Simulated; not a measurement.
# Monolayer ZrBrN: surface electronic structure

Wanted: the bands by layer, the work function or ionisation potential, and valence spectra of monolayer ZrBrN.

Calculated with an electronic-structure code; DFT, PBEsol, plane-wave PAW, default files, scalar-relativistic.

## 1. The structure

Symmetry: Pmmn, No. 59, orthorhombic system. The conventional cell has a = 3.581 Å, b = 4.116 Å, c = 8.701 Å, α = 90.00°, β = 90.00°, γ = 90.00°. Zr has 4 N at 2.12 Å and 2 Br at 2.85 Å nearest. Nearest to Br lie 2 Zr at 2.85 Å. Nearest to N lie 4 Zr at 2.12 Å. Farther neighbours and most contacts between anions are not listed.

As a file:

```
Zr Br N
1.0
     3.58100    0.00000    0.00000
     0.00000    4.11600    0.00000
     0.00000    0.00000    8.70100
Zr Br N
2 2 2
Cartesian
  1.7905 0.0000 7.8744
  0.0000 2.0580 0.8266
  0.0000 0.0000 5.6557
  1.7905 2.0580 3.0454
  0.0000 0.0000 0.3045
  1.7905 2.0580 8.3965
```

## 2. The crystal that the slab is cut from

The crystal itself, as given and without relaxation, is the reference for what the surface changes.

input.yaml reads:

```yaml
crystal:
  lattice:
    - [3.581, 0.0, 0.0]
    - [0.0, 4.116, 0.0]
    - [0.0, 0.0, 8.701]
  atoms:
    - { symbol: Zr, position: [0.5, 0.0, 0.905] }
    - { symbol: Zr, position: [0.0, 0.5, 0.095] }
    - { symbol: Br, position: [0.0, 0.0, 0.65] }
    - { symbol: Br, position: [0.5, 0.5, 0.35] }
    - { symbol: "N", position: [0.0, 0.0, 0.035] }
    - { symbol: "N", position: [0.5, 0.5, 0.965] }
kpoints:
  mp_grid: { grid: [6, 6, 4] }
scf:
  occupations: { method: fermi_dirac, width: 0.02 }
  n_extra_bands: 4
hamiltonian:
  xc: pbesol
  pseudopotentials: { kind: paw }
output:
  forces: true
  stress: true
```

Run with:

```console
$ dft run input.yaml --threads 2 --pin off --max-ram 4096MiB --backend cpu --events-out ev --progress --plain --runs-dir out
```

Numbers of over 12 decimals in the logs are rounded to 6 here.

The log of the run:

```text
scf.n_extra_bands = 4 over 24 filled bands (N_el = 48.0): the run solves 28 bands
Engine: dft, aarch64-unknown-linux-gnu
Pseudopotentials: kind: paw
Pseudopotential: Zr, paw, valence charge 12, recommended cutoff 420 eV (normal), Zr.paw
Pseudopotential: Br, paw, valence charge 7, recommended cutoff 420 eV (normal), Br.paw
Pseudopotential: N, paw, valence charge 5, recommended cutoff 420 eV (normal), N.paw
Functional definition: PBEsol
  exchange = pbesol_x
  correlation = pbesol_c
Crystal: 6 atoms, lattice volume = 128.247 Å³
Basis set: ecut = 420 eV, 2451 PW (Γ), exchange–correlation on 48×60×120 points (8 copies of the dense FFT grid, shifted against one another)
Bands: 28, of which v1, the nominal top of the filled ones, is band 24 counted from 1 (23 counted from 0)
Symmetry: 8 space group operations
Space group: Pmmn (ITA 59), of the structure as read, at distance tolerance 5.0e-5 Å
k-points: 48 of 144
Non-local potential: Zr, projectors of the file, l = 0: 3, l = 1: 2, l = 2: 2, l = 3: 2
Non-local potential: Br, projectors of the file, l = 0: 2, l = 1: 2, l = 2: 2
Non-local potential: N, projectors of the file, l = 0: 2, l = 1: 2, l = 2: 1
PAW form: soft (Blöchl's): semilocal exchange-correlation on the pseudo side does not see the compensation charge
PAW frozen core: Zr, regenerated for the run's functional, and the local potential with it (the file was generated under x = pbe(κ = 0.804, μ = 0.219515), c = pbe(β = 0.066725))
PAW frozen core: Br, regenerated for the run's functional, and the local potential with it (the file was generated under x = pbe(κ = 0.804, μ = 0.219515), c = pbe(β = 0.066725))
PAW frozen core: N, regenerated for the run's functional, and the local potential with it (the file was generated under x = pbe(κ = 0.804, μ = 0.219515), c = pbe(β = 0.066725))
PAW one-centre angular grid: Zr, 590 points (default); XC on 64 Gauss nodes
PAW one-centre angular grid: Br, 110 points (default); XC on 64 Gauss nodes
PAW one-centre angular grid: N, 110 points (default); XC on 64 Gauss nodes
Initial density: superposition of atomic densities (neutral atoms: chi_scale 0, normalization atom), corrected by the library's trained network
Initial wavefunctions: pseudopotential atomic-orbital guess
Functional: x = pbesol(κ = 0.804, μ = 0.123457), c = pbesol(β = 0.046)
SCF iter   1: F=—  HF=-14497.198647 eV  |F-HF|=—  |Δ(HF+E_count)|=         —  Δρ=8.35e-3  dr2=9.58e-2  ethr=1.77e-3  ⟨swp⟩=6.8  Hψ=6372  notcnv=0
preconditioner: auto → Resta (q_TF=auto, 2.316 Å⁻¹)  ε∞=6.0  [insulator: Δε(μ)=1.401 eV  Ē_g=8.285 eV  σ=0.020 eV  W_gap=1.00  n_scr=26 (ndim 8)  ℏωp=18.5 eV  f_vac=0.053  D(μ)=0.00/eV (n_scr^D=0)  ε∞_Penn≈6.0]
SCF iter   2: F=—  HF=-14497.180240 eV  |F-HF|=—  |Δ(HF+E_count)|=   1.84e-2  Δρ=2.49e-3  dr2=7.10e-3  ethr=2.00e-4  ⟨swp⟩=2.0  Hψ=2594  notcnv=0
SCF iter   3: F=—  HF=-14497.179473 eV  |F-HF|=—  |Δ(HF+E_count)|=   7.67e-4  Δρ=1.18e-3  dr2=1.65e-3  ethr=1.48e-5  ⟨swp⟩=2.4  Hψ=2243  notcnv=0
SCF iter   4: F=—  HF=-14497.179677 eV  |F-HF|=—  |Δ(HF+E_count)|=   2.05e-4  Δρ=2.85e-4  dr2=1.03e-4  ethr=3.43e-6  ⟨swp⟩=3.0  Hψ=2802  notcnv=0
SCF iter   5: F=—  HF=-14497.179712 eV  |F-HF|=—  |Δ(HF+E_count)|=   3.41e-5  Δρ=1.25e-4  dr2=2.25e-5  ethr=2.15e-7  ⟨swp⟩=2.2  Hψ=2014  notcnv=0
SCF iter   6: F=—  HF=-14497.179764 eV  |F-HF|=—  |Δ(HF+E_count)|=   5.24e-5  Δρ=2.72e-5  dr2=1.20e-6  ethr=4.68e-8  ⟨swp⟩=2.0  Hψ=1947  notcnv=0
SCF iter   7: F=-14497.179765 eV  HF=-14497.179765 eV  |F-HF|=2.22e-8  |Δ(HF+E_count)|=   5.76e-7  Δρ=5.35e-6  dr2=6.44e-8  ethr=2.08e-10  ⟨swp⟩=3.9  Hψ=6758  notcnv=0
SCF 1 converged in 7 iterations: F = -14497.179765 eV  dr2 = 6.44e-8
  greatest PAW one-centre occupation: 0.996 electrons in one spin orbital (limit 2), on the Zr atom at site 1 (counted from 0), in its partial waves of l = 0
SCF converged after 7 iterations
Free energy (F): -14497.179765 eV
Harris-Foulkes:  -14497.179765 eV  (|F-HF|=2.22e-8)
Internal energy: -14497.179765 eV  (E = F + TS)
E sigma→0 (E₀):  -14497.179765 eV
Fermi energy:    6.850821 eV
--- Per-component energies (eV) ---
  E_band       = -373.846736
  E_kinetic    = 1196.687745
  E_local      = -4428.989553  (includes V_loc(G=0)·N_el)
  E_nonlocal   = 390.315409
  E_hartree    = 1716.750775
  E_xc         = -965.075470
  E_vxc        = -743.030872  (∫ρ·V_xc dr)
  E_paw        = -10449.033627  (= ΣΔE_a)
  E_vpaw       = -222.327722  (= ΣTr[D̂ρ^β])
  E_aug_tail   = 0.000232  (compensation charges beyond the density's cutoff)
  E_ewald      = -1958.407454
  E_core_change = 0.572179  (= ΣΔE_core)
  E_smearing   = -0.000000  (= −TS)
  E_closure    = -0.000000  (closes the sum)
  Σ components = -14497.179765   (vs F -14497.179765, Δ=0.00e0)
--- Forces (eV/Å), atoms counted from 1 ---
  atom   1  Zr     0.00000000     0.00000000    -1.74697119
  atom   2  Zr     0.00000000     0.00000000     1.74697119
  atom   3  Br     0.00000000     0.00000000     1.08166239
  atom   4  Br     0.00000000     0.00000000    -1.08166239
  atom   5  N      0.00000000     0.00000000    -0.17274831
  atom   6  N      0.00000000     0.00000000     0.17274831
  max |Σ_I F_I| component: 2.22e-16 eV/Å
--- Stress (GPa, compression-positive) ---
       -0.272985       0.000000       0.000000
        0.000000       2.538003       0.000000
        0.000000       0.000000      -3.787563
  P = ⅓ Tr σ = -0.5075 GPa (-5.075 kbar)
```

It took 5.1 s on 2 threads of Arm Neoverse V1, shared host; peak memory 0.45 GiB; 10 s of CPU time.

Numbers from this step:

| Quantity | Value |
| --- | --- |
| free energy | -14497.1798 eV |
| Fermi energy | 6.851 eV |
| gap by band count | 1.543 eV |
| symmetry operations | 8 |
| pressure | -0.5075 GPa |

The largest force, 1.75 eV/Å, shows that the atoms would still move at this level, mesh and basis.

## 3. Relaxing the atoms

System of this step: ZrBrN. The cell holds 6 atoms: 2 Br, 2 Zr and 2 N. Cell: a = 3.581 Å, b = 4.116 Å, c = 21.091 Å, α = 90.0°, β = 90.0°, γ = 90.0°. It derives from ZrBrN. How the cell was made: sheets cut from a layered crystal; 1 sheet. Regions: L1, 1 atom (1 Br); L2, 1 atom (1 Zr); L3, 1 atom (1 N); in, 2 atoms (1 N and 1 Zr); rest, 1 atom (1 Br). Vacuum lies along c.

Levels and vacuum steps follow bond lengths, so the atoms are relaxed first. A dispersion term is on.

input.yaml reads:

```yaml
crystal:
  lattice:
    - [3.581, 0.0, 0.0]
    - [0.0, 4.116, 0.0]
    - [0.0, 0.0, 21.0907]
  atoms:
    - { symbol: Br, position: [0.5, 0.5, 0.644393026] }
    - { symbol: Zr, position: [0.0, 0.5, 0.539192393] }
    - { symbol: "N", position: [0.0, 0.0, 0.514439303] }
    - { symbol: "N", position: [0.5, 0.5, 0.485560697] }
    - { symbol: Zr, position: [0.5, 0.0, 0.460807607] }
    - { symbol: Br, position: [0.0, 0.0, 0.355606974] }
kpoints:
  mp_grid: { grid: [6, 6, 1] }
scf:
  occupations: { method: fermi_dirac, width: 0.02 }
  n_extra_bands: 8
hamiltonian:
  xc: pbesol
  pseudopotentials: { kind: paw }
  dispersion: d3bj
output:
  forces: true
  write_potential: true
  volumetric_format: []
relax:
  f_tol: 0.03
  max_steps: 45
  cell: { fix: [c, alpha, beta] }
```

The log of the run:

```text
[...]
Crystal: 6 atoms, lattice volume = 310.864 Å³
Basis set: ecut = 420 eV, 6021 PW (Γ), exchange–correlation on 48×60×288 points (8 copies of the dense FFT grid, shifted against one another)
Bands: 32, of which v1, the nominal top of the filled ones, is band 24 counted from 1 (23 counted from 0)
Symmetry: 8 space group operations
[...]
k-points: 16 of 36
[...]
SCF iter   1: F=—  HF=-14498.371582 eV  |F-HF|=—  |Δ(HF+E_count)|=         —  Δρ=5.70e-3  dr2=1.16e-1  ethr=1.77e-3  ⟨swp⟩=10.4  Hψ=2871  notcnv=0
[...]
SCF iter   7: F=-14498.350993 eV  HF=-14498.350993 eV  |F-HF|=1.99e-7  |Δ(HF+E_count)|=   1.46e-7  Δρ=5.24e-6  dr2=9.79e-8  ethr=2.08e-10  ⟨swp⟩=10.0  Hψ=4342  notcnv=0
SCF 1 converged in 7 iterations: F = -14498.350993 eV  dr2 = 9.79e-8
[...]
relax step   1: F+E_penalty+E_count = -14498.35099289 eV  Δ(F+E_penalty+E_count) = +0.000e0 eV  max|allowed force component| = 1.736e0 eV/Å  Δτ_max = 0.0000 Å  P = -0.816 GPa  Ω = 310.864 Å³  fix = [c, alpha, beta]  reactions: c -1.999 GPa  (7 SCF iters, dr2 threshold 1.00e-7 eV, accepted)
Crystal: 6 atoms, lattice volume = 307.281 Å³
Basis set: ecut = 420 eV, 5957 PW (Γ), exchange–correlation on 48×60×288 points (8 copies of the dense FFT grid, shifted against one another)
[...]
iter 1 solved again at ethr=1.30e-3 eV; its pass at ethr=3.10e-3 eV (dr2=6.24e-1 eV) is discarded
[...]
SCF iter   7: F=-14498.407152 eV  HF=-14498.407152 eV  |F-HF|=4.58e-7  |Δ(HF+E_count)|=   4.34e-6  Δρ=1.03e-5  dr2=3.61e-7  ethr=1.25e-9  ⟨swp⟩=10.8  Hψ=4478  notcnv=0
SCF 2 converged in 7 iterations: F = -14498.407152 eV  dr2 = 3.61e-7
relax step   2: F+E_penalty+E_count = -14498.40715214 eV  Δ(F+E_penalty+E_count) = -5.616e-2 eV  max|allowed force component| = 1.630e0 eV/Å  Δτ_max = 0.1808 Å  P = +0.628 GPa  Ω = 307.281 Å³  energy of the carried Pulay correction = +1.524e-3 eV  fix = [c, alpha, beta]  reactions: c +1.997 GPa  (7 SCF iters, dr2 threshold 6.00e-7 eV, accepted)
Crystal: 6 atoms, lattice volume = 307.341 Å³
Basis set: ecut = 420 eV, 5965 PW (Γ), exchange–correlation on 48×60×288 points (8 copies of the dense FFT grid, shifted against one another)
[...]
SCF iter   7: F=-14498.557178 eV  HF=-14498.557178 eV  |F-HF|=1.65e-7  |Δ(HF+E_count)|=   1.05e-6  Δρ=1.09e-5  dr2=4.80e-7  ethr=1.25e-9  ⟨swp⟩=10.0  Hψ=4164  notcnv=0
SCF 3 converged in 7 iterations: F = -14498.557178 eV  dr2 = 4.80e-7
relax step   3: F+E_penalty+E_count = -14498.55717753 eV  Δ(F+E_penalty+E_count) = -1.500e-1 eV  max|allowed force component| = 1.694e-1 eV/Å  Δτ_max = 0.1077 Å  P = -0.279 GPa  Ω = 307.341 Å³  energy of the carried Pulay correction = +1.498e-3 eV  fix = [c, alpha, beta]  reactions: c -0.400 GPa  (7 SCF iters, dr2 threshold 6.00e-7 eV, accepted)
[...]
relax step   4: F+E_penalty+E_count = -14498.56114765 eV  Δ(F+E_penalty+E_count) = -3.970e-3 eV  max|allowed force component| = 3.050e-2 eV/Å  Δτ_max = 0.0170 Å  P = -0.055 GPa  Ω = 306.873 Å³  energy of the carried Pulay correction = +1.698e-3 eV  fix = [c, alpha, beta]  reactions: c -0.034 GPa  (5 SCF iters, dr2 threshold 6.00e-7 eV, accepted)
[...]
relax step   5: F+E_penalty+E_count = -14498.56154699 eV  Δ(F+E_penalty+E_count) = -3.993e-4 eV  max|allowed force component| = 1.052e-2 eV/Å  Δτ_max = 0.0027 Å  P = -0.013 GPa  Ω = 306.462 Å³  energy of the carried Pulay correction = +1.874e-3 eV  fix = [c, alpha, beta]  reactions: c -0.010 GPa  (6 SCF iters, dr2 threshold 5.81e-8 eV, accepted)
[...]
SCF iter   1: F=—  HF=-14498.559664 eV  |F-HF|=—  |Δ(HF+E_count)|=         —  Δρ=2.85e-5  dr2=3.91e-7  ethr=1.62e-6  ⟨swp⟩=4.2  Hψ=4412  notcnv=0
eigensolver tolerance schedule: the retry pair's looser diagonalisation over-reported the residual by 1988.05 of it (diagonalisation noise at an unbounded share of the residual, at the tolerance the schedule requests for it); recorded, not acted on — ethr = c·dr2/N_el stays at c = 1.0e-1
[...]
SCF iter   2: F=—  HF=-14498.559914 eV  |F-HF|=—  |Δ(HF+E_count)|=   2.50e-4  Δρ=1.44e-5  dr2=1.60e-7  ethr=8.15e-10  ⟨swp⟩=3.9  Hψ=1361  notcnv=0
[...]
SCF iter   6: F=-14498.559915 eV  HF=-14498.559915 eV  |F-HF|=1.46e-11  |Δ(HF+E_count)|=  1.13e-10  Δρ=5.83e-8  dr2=3.63e-11  ethr=1.00e-12  ⟨swp⟩=8.9  Hψ=2851  notcnv=0
SCF 6 converged in 6 iterations: F = -14498.559915 eV  dr2 = 3.63e-11
relax step   6: F+E_penalty+E_count = -14498.55991456 eV  Δ(F+E_penalty+E_count) = +1.632e-3 eV  max|allowed force component| = 1.042e-2 eV/Å  Δτ_max = 0.0000 Å  P = -0.021 GPa  Ω = 306.462 Å³  fix = [c, alpha, beta]  reactions: c -0.013 GPa  stress off target by 2.98e-2 GPa on what of the cell is left free  SCF on the basis re-selected at this cell (its energy is not comparable with the rows above)  (6 SCF iters)
basis re-selected at this cell: Δ(F+E_penalty+E_count) = +1.632e-3 eV, ΔP = -0.008 GPa vs the last step (what re-selecting the basis moved, of the pressure what is left beyond the Pulay correction that the steps carried, after the strain that the cell walked since its last selection, with what the two solves' SCF thresholds leave and, on support functions, any second-order correction that the steps lacked; it is no m [...]
WARN: The output density's exchange-correlation potential varies sharply where the density is thin. Do not read a vacuum level from v_tot or v_xc, or from such a field of the output density. On a cell that repeats whose density bears no net charge and no dipole along the vacuum's axis use v_es (v_loc + v_h of the components); under efield.dipole_correction with no amplitude use v_es + v_field, which holds any externa [...]
SCF converged after 6 iterations
Free energy (F): -14498.559915 eV
[...]
Internal energy: -14498.559915 eV  (E = F + TS)
E sigma→0 (E₀):  -14498.559915 eV
Fermi energy:    -0.129157 eV
[...]
--- Forces (eV/Å), atoms counted from 1 ---
  atom   1  Br     0.00000000    -0.00000000    -0.00033057
  atom   2  Zr     0.00000000    -0.00000000    -0.00234110
  atom   3  N      0.00000000    -0.00000000    -0.01042090
  atom   4  N      0.00000000     0.00000000     0.01042090
  atom   5  Zr     0.00000000     0.00000000     0.00234110
  atom   6  Br     0.00000000     0.00000000     0.00033057
  max |Σ_I F_I| component: 5.42e-19 eV/Å
--- Stress (GPa, compression-positive) ---
       -0.018683       0.000000      -0.000000
        0.000000      -0.029844      -0.000000
       -0.000000      -0.000000      -0.013218
  P = ⅓ Tr σ = -0.0206 GPa (-0.206 kbar)
--- Band table (eV; the first three rows and the last of 16) ---
  k-point 0: bands = [... 20 lower, -2.4574, -2.0656, -1.5291, -1.0259, 0.7676, 2.2003, 2.2732, 3.3762, ... 4 higher]
  k-point 1: bands = [... 20 lower, -2.6827, -2.0585, -1.7517, -1.3483, 1.4341, 2.1096, 2.4279, 2.6959, ... 4 higher]
  k-point 2: bands = [... 20 lower, -2.6642, -2.2910, -2.0336, -1.9333, 2.0022, 2.1129, 2.3634, 2.5211, ... 4 higher]
  k-point 15: bands = [... 20 lower, -2.7182, -2.7182, -2.5985, -2.5985, 2.1197, 2.1197, 2.2363, 2.2363, ... 4 higher]
--- Relaxed structure (5 steps of the walk, 5 accepted, 1 SCFs on fresh bases) ---
  F+E_penalty+E_count = -14498.55991456 eV   max|allowed force component| = 1.042e-2 eV/Å   (the final SCF, on the basis selected at the relaxed cell)
  cell:  # Å, volume = 306.4624 Å³
    - [3.564507, 0.0, 0.0]
    - [0.0, 4.076493, 0.0]
    - [0.0, 0.0, 21.0907]
  atoms:
    - { symbol: Br, position: [0.5, 0.500000, 0.640074] }
    - { symbol: Zr, position: [0, 0.500000, 0.541786] }
    - { symbol: N, position: [0, 0.0, 0.513506] }
    - { symbol: N, position: [0.5, 0.500000, 0.486494] }
    - { symbol: Zr, position: [0.5, 0.0, 0.458214] }
    - { symbol: Br, position: [0, 0.0, 0.359926] }
```

Run time: 28 s. Hardware: 2 threads; peak memory 0.6 GiB.

Step by step:

```csv
step,energy less that of the first step (eV),largest force component (eV/Å),pressure (GPa),volume (Å³)
1,0.0000,1.7359,-0.82,310.86
2,-0.0562,1.6302,0.63,307.28
3,-0.2062,0.1694,-0.28,307.34
4,-0.2102,0.0305,-0.06,306.87
5,-0.2106,0.0105,-0.01,306.46
6*,-0.2089,0.0104,-0.02,306.46
```

Relaxation steps marked * repeat the geometry before them on a plane-wave basis chosen anew for their cell, so energy and pressure can jump there.

The run keeps the 8 symmetry operations that it works with, so distortions that break them were not tested.

```csv
cell as run,before,after,change
a (Å),3.581,3.565,-0.5 %
b (Å),4.116,4.076,-1.0 %
```

The atoms that moved most (Å, along periodic axes as changes of fractional coordinates times the final cell, across vacuum about the mean position):

```csv
atom,dx,dy,dz,length
Br6,0.000,0.000,0.091,0.091
Br1,0.000,0.000,-0.091,0.091
Zr5,0.000,0.000,-0.055,0.055
Zr2,0.000,0.000,0.055,0.055
N4,0.000,0.000,0.020,0.020
N3,0.000,0.000,-0.020,0.020
```

The relaxed structure:

```xyz
6
Lattice="3.5645 0.0000 0.0000 0.0000 4.0765 0.0000 0.0000 0.0000 21.0907" Properties=species:S:1:pos:R:3
Br    1.7823    2.0382   13.4996
Zr    0.0000    2.0382   11.4266
N     0.0000    0.0000   10.8302
N     1.7823    2.0382   10.2605
Zr    1.7823    0.0000    9.6641
Br    0.0000    0.0000    7.5911
```

A gap read on the k-mesh alone can miss the band edges.

This step gave:

- free energy: -14498.5599 eV
- Fermi energy: -0.1292 eV
- pressure: -0.02058 GPa
- gap on the k-mesh: 1.793 eV
- ionisation potential, upper face: 6.349 eV
- upper vacuum level less the lowest empty level (Kohn–Sham affinity): 4.556 eV
- ionisation potential, lower face: 6.349 eV

The relaxation ends with a largest force component of 0.010 eV/Å.

(Part 1 of 3 ends here.)

[Logs are printed without paths, hosts, clocks, repeated set-up lines and the standing remarks that a program may print on its own settings, such as how far it seeks lower states.]

[Hosts, paths, dates, database ids (printed as entryN), source tags and the programs' standing remarks are cut or masked in the printed files.]

[Maps of the electrostatic potential energy from the program leave out the sawtooth potential of an applied field or a dipole correction, so their vacuum need not be flat; work functions include it.]
